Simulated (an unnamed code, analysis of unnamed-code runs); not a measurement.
# The vacancy V_B in BN (P6_3/mmc) at charge −1, part 2 of 2

Aim: the structure, spin and electronic states of V_B in BN (P6_3/mmc) with charge −1. The model is a cell of 96 host atoms with 1 B taken out.

unnamed code; plane-wave PAW DFT, PBEsol; relaxation and single points of a defect supercell at fixed charge in a uniform background.

So far: The structure; Relaxation, PBEsol.

## Step 3: Single point

Level of this step: plane-wave PAW DFT, PBEsol; single point of a charged defect supercell on the structure relaxed with PBEsol (unnamed code).

This run also reports how far each state near the gap is spread, and the spin density at the nuclei.

File qm1_M2.point/input.yaml:

```yaml
crystal:
  checkpoint: "../qm1_M2.relax_smeared.run"
  host: checkpoint
total_charge: -1
basis:
  ecutwfc: 420
  xc_grid: 2
hamiltonian:
  xc: pbesol
kpoints:
  mp_grid: { grid: [1, 1, 1] }
magnetization:
  spin_polarized: true
  initial_magnetization: 2
  spin_locking: { lock_magnetization: hard }
scf:
  occupations: { method: fermi_dirac, width: 0.01 }
  max_iter: 80
output:
  forces: true
  eigenvalues: true
  charged_corrections:
    epsilon: [4.79, 4.79, 2.73]
    static_epsilon: [6.56, 6.56, 3.17]
    defect_position: [0.5, 0.666667, 0.375]
  eigenstates: { localisation: true }
  populations: true
  efg: {}
  band_densities: [{ bands: [v1, v1] }, { bands: [c1, c1] }]
  write_density: true
  write_potential: true
  volumetric_format: npy
  elf: true
checkpoint:
  read: "../qm1_M2.relax_smeared.run"
  write: "../qm1_M2.point.run"
  compress: false
  write_wavefunctions: false
  write_every: 100000
```

Run with:

```
$ dft run input.yaml --threads 4 --pin off --max-ram 7536MiB --backend cpu --events-out ev --progress --plain --runs-dir out
```

Numbers of over 12 decimals in the logs are rounded to 6 here.

Output:

```text
[...]
crystal.checkpoint: the structure is that of <dir>, a `relax` run, at its step 8: its result, under pbesol at a charge of -1 e; 95 atoms read, 0 with a starting moment; crystal.structure_sha256 for this input is
[...]
Crystal: 95 atoms, lattice volume = 868.061 Å³
Basis set: ecut = 420 eV, 17007 PW (Γ), exchange–correlation on 120×120×180 points (8 copies of the dense FFT grid, shifted against one another)
Bands: 287, of which v1, the nominal top of the filled ones, is band 191 counted from 1 (190 counted from 0)
Symmetry: 1 space group operations
[...]
k-points: 1
[...]
Stability of the state it starts from, as read at its close in the collinear treatment: not read negative (Ritz values of 1 − χ₀K, real part plus size of imaginary part, from 1.2 to 1.8, by its mixing steps under no symmetry); [...]
Starting moments: Σ|m| = 2 μB on 95 of 95 sites; this step starts from the density that it was given
[...]
SCF iter   1: F=—  HF=-25450.247936 eV  |F-HF|=—  |Δ(HF+E_count)|=         —  Δρ=1.31e-6 (↑1.27e-6 ↓1.31e-6)  dr2=6.27e-8  dr2_m=2.72e-10  M=2.000 μB ∫|m|=2.210 μB  β_m=0.30  ethr=5.18e-11  ⟨swp⟩=4.5  Hψ=1370  notcnv=0
[...]
SCF iter   2: F=-25450.247936 eV  HF=-25450.247936 eV  |F-HF|=1.41e-9  |Δ(HF+E_count)|=   3.74e-9  Δρ=9.33e-7 (↑9.24e-7 ↓9.33e-7)  dr2=3.54e-8  dr2_m=1.10e-10  M=2.000 μB ∫|m|=2.210 μB  ethr=1.64e-11  ⟨swp⟩=7.0  Hψ=2348  notcnv=0
SCF 1 converged in 2 iterations: F = -25450.247936 eV  dr2 = 3.54e-8
[...]
SCF converged after 2 iterations
[...]
Magnetization: 2.0000 μB (192.0000 up, 190.0000 down)
Absolute magnetization: 2.2123 μB (∫|ρ↑−ρ↓|, with the PAW one-centre terms)
[...]
Per-site moments (μB) at R_I (Å): [(-4.9369827044378716e-5, 0.595822), (-4.949772938061127e-5, 0.595825), (-4.931728488370958e-5, 0.595807), [... 92 left out ...]
Free energy (F): -25450.247936 eV
[...]
Internal energy: -25450.247936 eV  (E = F + TS)
E sigma→0 (E₀):  -25450.247936 eV
Fermi energy:    6.203140 (↑ 6.997032, ↓ 6.195690) eV
[...]
--- Forces (eV/Å), atoms counted from 1 ---
  atom   1  B     -0.00040649    -0.00041531     0.00069770
  atom   2  B      0.00017106     0.00039791     0.00094414
  [... 3 atoms left out ...]
  atom   6  B     -0.00342245    -0.00285326     0.00054266
  [... 22 atoms left out ...]
  atom  29  B      0.00439555    -0.00417619     0.00050151
  atom  30  B      0.00202501    -0.00401347    -0.00050358
  [... 5 atoms left out ...]
  atom  36  N     -0.00010787     0.00588504    -0.00368866
  [... 16 atoms left out ...]
  atom  53  B      0.00343478    -0.00014872    -0.00015976
  [... 6 atoms left out ...]
  atom  60  N      0.00032979     0.00165797    -0.00362009
  [... 15 atoms left out ...]
  atom  76  B     -0.00267078    -0.00400169    -0.00045689
  atom  77  B     -0.00312144    -0.00143243    -0.00042675
  [... 3 atoms left out ...]
  atom  81  N     -0.00467943     0.00253093     0.00193280
  atom  82  N      0.00475730     0.00182528     0.00296641
  [... 13 atoms left out ...]
  max |Σ_I F_I| component: 5.58e-6 eV/Å
--- PAW observables at the nuclei: V_zz in 10²¹ V/m², potentials from the cell's mean, atoms counted from 1 ---
  [... 10 lines on atoms farther from the defect left out ...]
  atom   6  B  V_zz =    +2.746114   η = 0.2679   by run symmetry: allowed
            electrostatic potential = -322.916943 V   contact ρ = 482.177923 e/Å³   contact ρ_s (e/Å³): all electrons +0.029342, valence +0.026085
  [... 44 lines on atoms farther from the defect left out ...]
  atom  29  B  V_zz =    +2.746105   η = 0.2679   by run symmetry: allowed
[...]
atom  30  B  V_zz =    +2.746090   η = 0.2678   by run symmetry: allowed
[...]
atom  36  N  V_zz =    +3.231379   η = 0.1490   by run symmetry: allowed
[...]
atom  53  B  V_zz =    +2.746269   η = 0.2679   by run symmetry: allowed
[...]
atom  60  N  V_zz =    -0.826452   η = 0.4834   by run symmetry: allowed
[...]
atom  76  B  V_zz =    +2.746020   η = 0.2677   by run symmetry: allowed
[...]
atom  77  B  V_zz =    +2.746300   η = 0.2678   by run symmetry: allowed
[...]
atom  81  N  V_zz =    +3.222002   η = 0.1469   by run symmetry: allowed
[...]
atom  82  N  V_zz =    +3.223030   η = 0.1473   by run symmetry: allowed
[...]
F Makov-Payne    = n/a  (the rows are of the electrons' constant alone; dft place-levels tells what screens the charge)
[...]
--- Band table (eV) ---
[...]
--- Löwdin populations: 95 sites ---
  site symbol       q [e]    m [muB]
     0      B      2.6082    -0.0002
     1      B      2.6082    -0.0002
  [... 3 atoms left out ...]
     5      B      2.6637    -0.0209
  [... 22 atoms left out ...]
    28      B      2.6637    -0.0209
    29      B      2.6637    -0.0209
  [... 5 atoms left out ...]
    35      N      5.2868     0.6056
  [... 16 atoms left out ...]
    52      B      2.6637    -0.0209
  [... 6 atoms left out ...]
    59      N      5.3513     0.0210
  [... 15 atoms left out ...]
    75      B      2.6637    -0.0209
    76      B      2.6637    -0.0209
  [... 3 atoms left out ...]
    80      N      5.2872     0.6047
    81      N      5.2872     0.6048
  [... 13 atoms left out ...]
  spilling = 0.007297 (of n_electrons = 382.000000)
--- Band densities, each state counted as filled ---
  window                                       electrons  max residual (eV)  cut levels
  bands: [v1, v1]                    1.000000 + 1.000000             2.4e-5           2
  bands: [c1, c1]                    1.000000 + 1.000000             2.4e-5           2
```

Run time: 11 s. Hardware: 4 threads of Intel Xeon 6975P-C (Granite Rapids), shared host; peak memory 1.6 GiB; 39 s of CPU time.

From eigenstates.tsv, first k-point; energies on the run's zero. The participation number counts the atoms that a state is spread over, of 95; bands count from 0.

| spin | band | energy (eV) | occupation | participation | largest share on | share |
| --- | --- | --- | --- | --- | --- | --- |
| down | 184 | 4.524 | 1.00 | 27.5 | N36 | 0.07 |
| down | 185 | 4.525 | 1.00 | 12.7 | N83 | 0.17 |
| down | 186 | 4.526 | 1.00 | 16.7 | N12 | 0.14 |
| down | 187 | 4.884 | 1.00 | 11.2 | N35 | 0.13 |
| down | 188 | 5.478 | 1.00 | 8.8 | N36 | 0.27 |
| down | 189 | 5.478 | 1.00 | 8.7 | N81 | 0.21 |
| down | 190 | 6.913 | 0.00 | 3.8 | N81 | 0.40 |
| down | 191 | 6.914 | 0.00 | 3.8 | N36 | 0.47 |
| down | 192 | 8.505 | 0.00 | 27.7 | B16 | 0.07 |
| down | 193 | 8.505 | 0.00 | 27.6 | B40 | 0.09 |
| down | 194 | 8.516 | 0.00 | 23.3 | B87 | 0.11 |
| up | 186 | 4.464 | 1.00 | 20.4 | N78 | 0.08 |
| up | 187 | 4.720 | 1.00 | 11.6 | N35 | 0.14 |
| up | 188 | 5.268 | 1.00 | 9.5 | N36 | 0.24 |
| up | 189 | 5.269 | 1.00 | 9.5 | N81 | 0.19 |
| up | 190 | 5.490 | 1.00 | 4.6 | N36 | 0.43 |
| up | 191 | 5.490 | 1.00 | 4.6 | N81 | 0.34 |
| up | 192 | 8.506 | 0.00 | 27.6 | B16 | 0.07 |
| up | 193 | 8.506 | 0.00 | 27.4 | B40 | 0.09 |
| up | 194 | 8.515 | 0.00 | 23.4 | B87 | 0.11 |
| up | 195 | 8.710 | 0.00 | 12.3 | B66 | 0.10 |
| up | 196 | 8.714 | 0.00 | 12.2 | B16 | 0.14 |

Under PBEsol at the zone centre alone, the highest filled state is spin up, spread over 5 of 95 atoms, and the lowest empty one, 1.42 eV above it, is spin down, spread over 4 of 95 atoms.

Löwdin populations of the atoms near the centre, and their excess over far atoms of the same element, which can also hold differences between inequivalent host sites (the log counts sites from 0):

| atom | distance from the centre (Å) | electrons | excess |
| --- | --- | --- | --- |
| N81 | 1.50 | 5.287 | -0.056 |
| N82 | 1.51 | 5.287 | -0.056 |
| N36 | 1.51 | 5.287 | -0.057 |
| B53 | 2.48 | 2.664 | 0.057 |
| B30 | 2.48 | 2.664 | 0.057 |
| B77 | 2.48 | 2.664 | 0.057 |
| B29 | 2.48 | 2.664 | 0.057 |
| B76 | 2.49 | 2.664 | 0.057 |

The largest moments in the atoms' spheres: N36 0.32, N82 0.32, N81 0.32, N10 0.03, N11 0.03, N83 0.03 μB.

Isotropic hyperfine couplings from the contact spin densities (Fermi contact term with core polarisation, no dipolar part), the largest:

| atom | isotope | distance from the centre (Å) | contact spin density (e/Å³) | A (MHz) |
| --- | --- | --- | --- | --- |
| N81 | 14N | 1.50 | 1.90 | 45.5 |
| N82 | 14N | 1.51 | 1.90 | 45.5 |
| N36 | 14N | 1.51 | 1.89 | 45.4 |
| B5 | 11B | 5.00 | -0.0398 | -4.2 |
| B54 | 11B | 5.00 | -0.0398 | -4.2 |
| N10 | 14N | 3.83 | 0.153 | 3.7 |
| N11 | 14N | 3.83 | 0.153 | 3.7 |
| N34 | 14N | 3.82 | 0.152 | 3.6 |
| N12 | 14N | 3.82 | 0.152 | 3.6 |
| N59 | 14N | 3.82 | 0.152 | 3.6 |

Spin density in the ab plane at fractional z = 0.375, through the centre, with atoms of B and N within 0.45 Å of it.

Ten even steps from '0' (0.0 e/Å³) to '9' (1.1 e/Å³), each cell a mean:
```
000000000000000000000000
000000000001210000000000
000000000002410000000000
000000000002520000000000
000000000005930000000000
000000000014300000000000
000000000000000331100000
000000000000003954200000
000000000000014623100000
000000001210001000000000
000000005720000000000000
000000018610000000000000
000000241000000000000000
000001320000000000000000
000000100000000000000000
000000000000000000000000
000000000000000000000000
000000000000000000000000
000000000000000000000000
000000000000000000000000
000000000000000000000000
000000000000000000000000
000000000000000000000000
000000000000000000000000
```
Columns run along a (8.7 Å), rows up along b (8.7 Å). Atoms in or near the plane, at fractional coordinates: B at (0.00, 0.17), B at (0.17, 0.00), B at (0.34, 0.34), N at (0.00, 0.33), N at (0.17, 0.17), N at (0.33, 0.00), B at (0.00, 0.67), B at (0.17, 0.50), B at (0.33, 0.83), N at (0.00, 0.83), N at (0.17, 0.67), N at (0.33, 0.49), B at (0.50, 0.17), B at (0.67, 0.00) and more.

Electrostatic potential energy in the ab plane at fractional z = 0.375, through the centre, with atoms of B and N within 0.45 Å of it. With pseudopotentials it is smooth inside the atoms' cores, unlike the true potential.

Ten even steps from '_' (-60 eV) to '@' (10 eV), each cell a mean:
```
@@%%++..::**++....**@@@@@@%%++....**++....**@@@@
%%##**++##%%**++**##%%%%##**++++**%%**++++##%%@@
::--##%%@@@@%%**--==**++::--##%%@@@@%%++--==##**
__--%%@@@@@@##::__--++..__--%%@@@@@@**::__--**..
..**%%@@@@%%++....++++..::##@@@@@@%%++..::**++..
**##%%@@%%##**++**%%##**%%@@@@@@%%##++++##%%**++
----##**::--##%%@@@@@@@@@@@@@@##--::**%%@@@@%%**
__--++..__::%%@@@@@@@@@@@@@@%%::__..##@@@@@@##::
::**==....**@@@@@@@@@@@@@@@@**....++%%@@@@%%++..
**%%**++++##%%@@%%%%@@@@@@@@##++++**%%@@%%##**++
@@@@%%**----##**==++%%@@@@@@%%++----##**----##%%
@@@@##::__::++..__--%%@@@@@@**::__--**..__::##@@
@@%%++..::++==__..**@@@@@@%%++..::**++....**%%@@
%%##**++##%%++==++##%%@@%%##**++##%%**++++##%%@@
::--##%%@@@@%%++----##**----##%%@@@@%%++----##**
__--%%@@@@@@##::__--++..__--##@@@@@@##::__--++..
..**%%@@@@%%++..::++++....**%%@@@@%%++..::++++..
**##%%@@%%##**++##%%**==++##%%@@%%##**++##%%**++
----##**::--##%%@@@@%%**----##**::--##%%@@@@%%**
__--++..__::%%@@@@@@##::__--++..__::%%@@@@@@##::
::**++....**@@@@@@%%++..::**++....**@@@@@@%%++..
**%%**++++##%%%%%%##**++**%%**++++##%%%%%%##**++
@@@@%%**----##**----##%%@@@@%%**--==##**----**%%
@@@@##::__::**..__::##@@@@@@##::__--**..__::##@@
```
Columns run along a (8.7 Å; values clipped at the 3rd and 97th percentile), rows up along b (8.7 Å). Atoms in or near the plane, at fractional coordinates: B at (0.00, 0.17), B at (0.17, 0.00), B at (0.34, 0.34), N at (0.00, 0.33), N at (0.17, 0.17), N at (0.33, 0.00), B at (0.00, 0.67), B at (0.17, 0.50), B at (0.33, 0.83), N at (0.00, 0.83), N at (0.17, 0.67), N at (0.33, 0.49), B at (0.50, 0.17), B at (0.67, 0.00) and more.

Valence density in the ab plane at fractional z = 0.375, through the centre, with atoms of B and N within 0.45 Å of it. It is the smooth field of the valence electrons, not physical close to the nuclei.

Values in e/Å³, 13 rows by 16 columns, each cell a mean:
```
0.7 1.1 0.8 0.9 2.2 2.8 1.1 0.4 0.8 1.2 0.8 0.9 2.1 2.8 1.1 0.4
3.0 1.7 0.4 0.3 0.8 0.9 1.0 2.1 3.1 1.7 0.4 0.3 0.8 0.9 0.9 1.9
2.7 0.8 0.3 0.6 1.0 0.6 1.3 2.7 2.0 0.5 0.2 0.6 1.0 0.7 1.3 2.9
1.0 1.0 2.0 2.7 1.2 0.4 0.4 0.5 0.2 0.3 1.5 2.8 1.4 0.4 0.5 1.2
0.7 1.9 3.4 2.3 0.5 0.2 0.2 0.2 0.2 1.0 3.1 2.6 0.6 0.3 0.6 0.8
0.4 0.9 1.5 0.9 0.9 1.6 1.3 0.3 0.2 0.7 1.5 1.0 0.9 1.9 2.1 0.9
0.3 0.7 0.6 1.0 2.6 3.5 1.6 0.3 0.2 0.7 0.6 0.9 2.4 3.5 1.8 0.3
1.7 1.6 0.7 0.7 1.6 1.9 0.8 0.8 1.7 1.6 0.7 0.6 1.4 1.7 0.8 0.8
3.4 1.3 0.3 0.3 0.8 0.6 1.2 2.9 3.4 1.3 0.3 0.3 0.7 0.6 1.2 2.9
1.7 0.6 0.7 1.5 1.2 0.6 0.9 2.1 1.8 0.7 0.7 1.5 1.3 0.6 0.9 2.0
0.7 1.6 3.1 3.0 0.8 0.2 0.4 0.8 0.7 1.6 3.1 3.0 0.8 0.2 0.4 0.8
0.7 1.4 2.5 1.5 0.5 0.7 1.3 1.0 0.7 1.4 2.5 1.5 0.5 0.7 1.3 1.0
0.2 0.6 0.8 0.8 1.8 3.1 2.4 0.6 0.2 0.6 0.8 0.8 1.8 3.2 2.5 0.6
```
Columns run along a (8.7 Å), rows up along b (8.7 Å). Atoms in or near the plane, at fractional coordinates: B at (0.00, 0.17), B at (0.17, 0.00), B at (0.34, 0.34), N at (0.00, 0.33), N at (0.17, 0.17), N at (0.33, 0.00), B at (0.00, 0.67), B at (0.17, 0.50), B at (0.33, 0.83), N at (0.00, 0.83), N at (0.17, 0.67), N at (0.33, 0.49), B at (0.50, 0.17), B at (0.67, 0.00) and more.

From the caveats of place-levels on the PBEsol run of this state at the zone centre alone, each cut to its opening words:

- charge −1 (2 μB): it parts from the run at its places by a charge that spreads by about 1.5 Å along one vector (1.3 Å or more is wide), by the spins about the atoms, where the [...]
- charge −1 (2 μB): its only k-point is the zone centre, where a defect's energies can be off by tenths of an eV or more
- charge −1 (2 μB): the far atoms show a dipole or second moment of the defect's charge, for which the correction takes or leaves out 0.068 eV: further moments aren't read, and [...]

## Step 4: Summary of results

- charge: −1
- total moment: 2.00 μB, locked in the input
- energy gained in the first finished relaxation of this state as set up: 5.05 eV, from the randomly displaced start
- largest displacement from the ideal sites: 0.08 Å
- atoms nearest to the centre: N 1.50, N 1.51, N 1.51, B 2.48, B 2.48, B 2.48, B 2.48, B 2.49, B 2.49 Å
- highest filled state at the first k-point: spin up, spread over 5 of 95 atoms
- lowest empty state at the first k-point: 1.42 eV above it, spin down, spread over 4 of 95 atoms
- largest contact hyperfine coupling: 45 MHz (14N, N81)

At charge −1 the cell relaxes by 5.05 eV from its start (a figure that depends in part on that start) in its first finished relaxation; after the last one (PBEsol) atoms stand up to 0.08 Å from the ideal sites; at the first k-point the highest filled state is spread over 5 of 95 atoms and the lowest empty one lies 1.42 eV above it. place-levels (PBEsol) holds charge −1 at 2 μB. The energy fell by 5.047 eV from the randomly displaced start; against the sites as typed, B74 ends farthest off, by 0.08 Å, once the mean shift is taken out. Against a neutral run at the same places, place-levels reads the difference in charge as wide (1.50 Å where it is widest against the cell, wide from 1.30 Å); the carrier so read can be that of either run. Limits: sampling at the zone centre alone can move energies of charged and open-shell states by tenths of an eV or more in cells of this size; the images are only 8.7 Å apart; PBEsol makes the gap too small and tends to spread out bound carriers.

[Logs are printed without paths, hosts, clocks, repeated set-up lines and the standing remarks that a program may print on its own settings, such as how far it seeks lower states.]

[Hosts, paths, dates, database ids (printed as entryN), source tags and the programs' standing remarks are cut or masked in the printed files.]

[A defect's name tells the site on which it was built; relaxed atoms can leave that site.]

[For some hosts the program warned that the k-mesh of the response run may be too coarse for force constants and the static dielectric constant; such warnings are not shown here.]
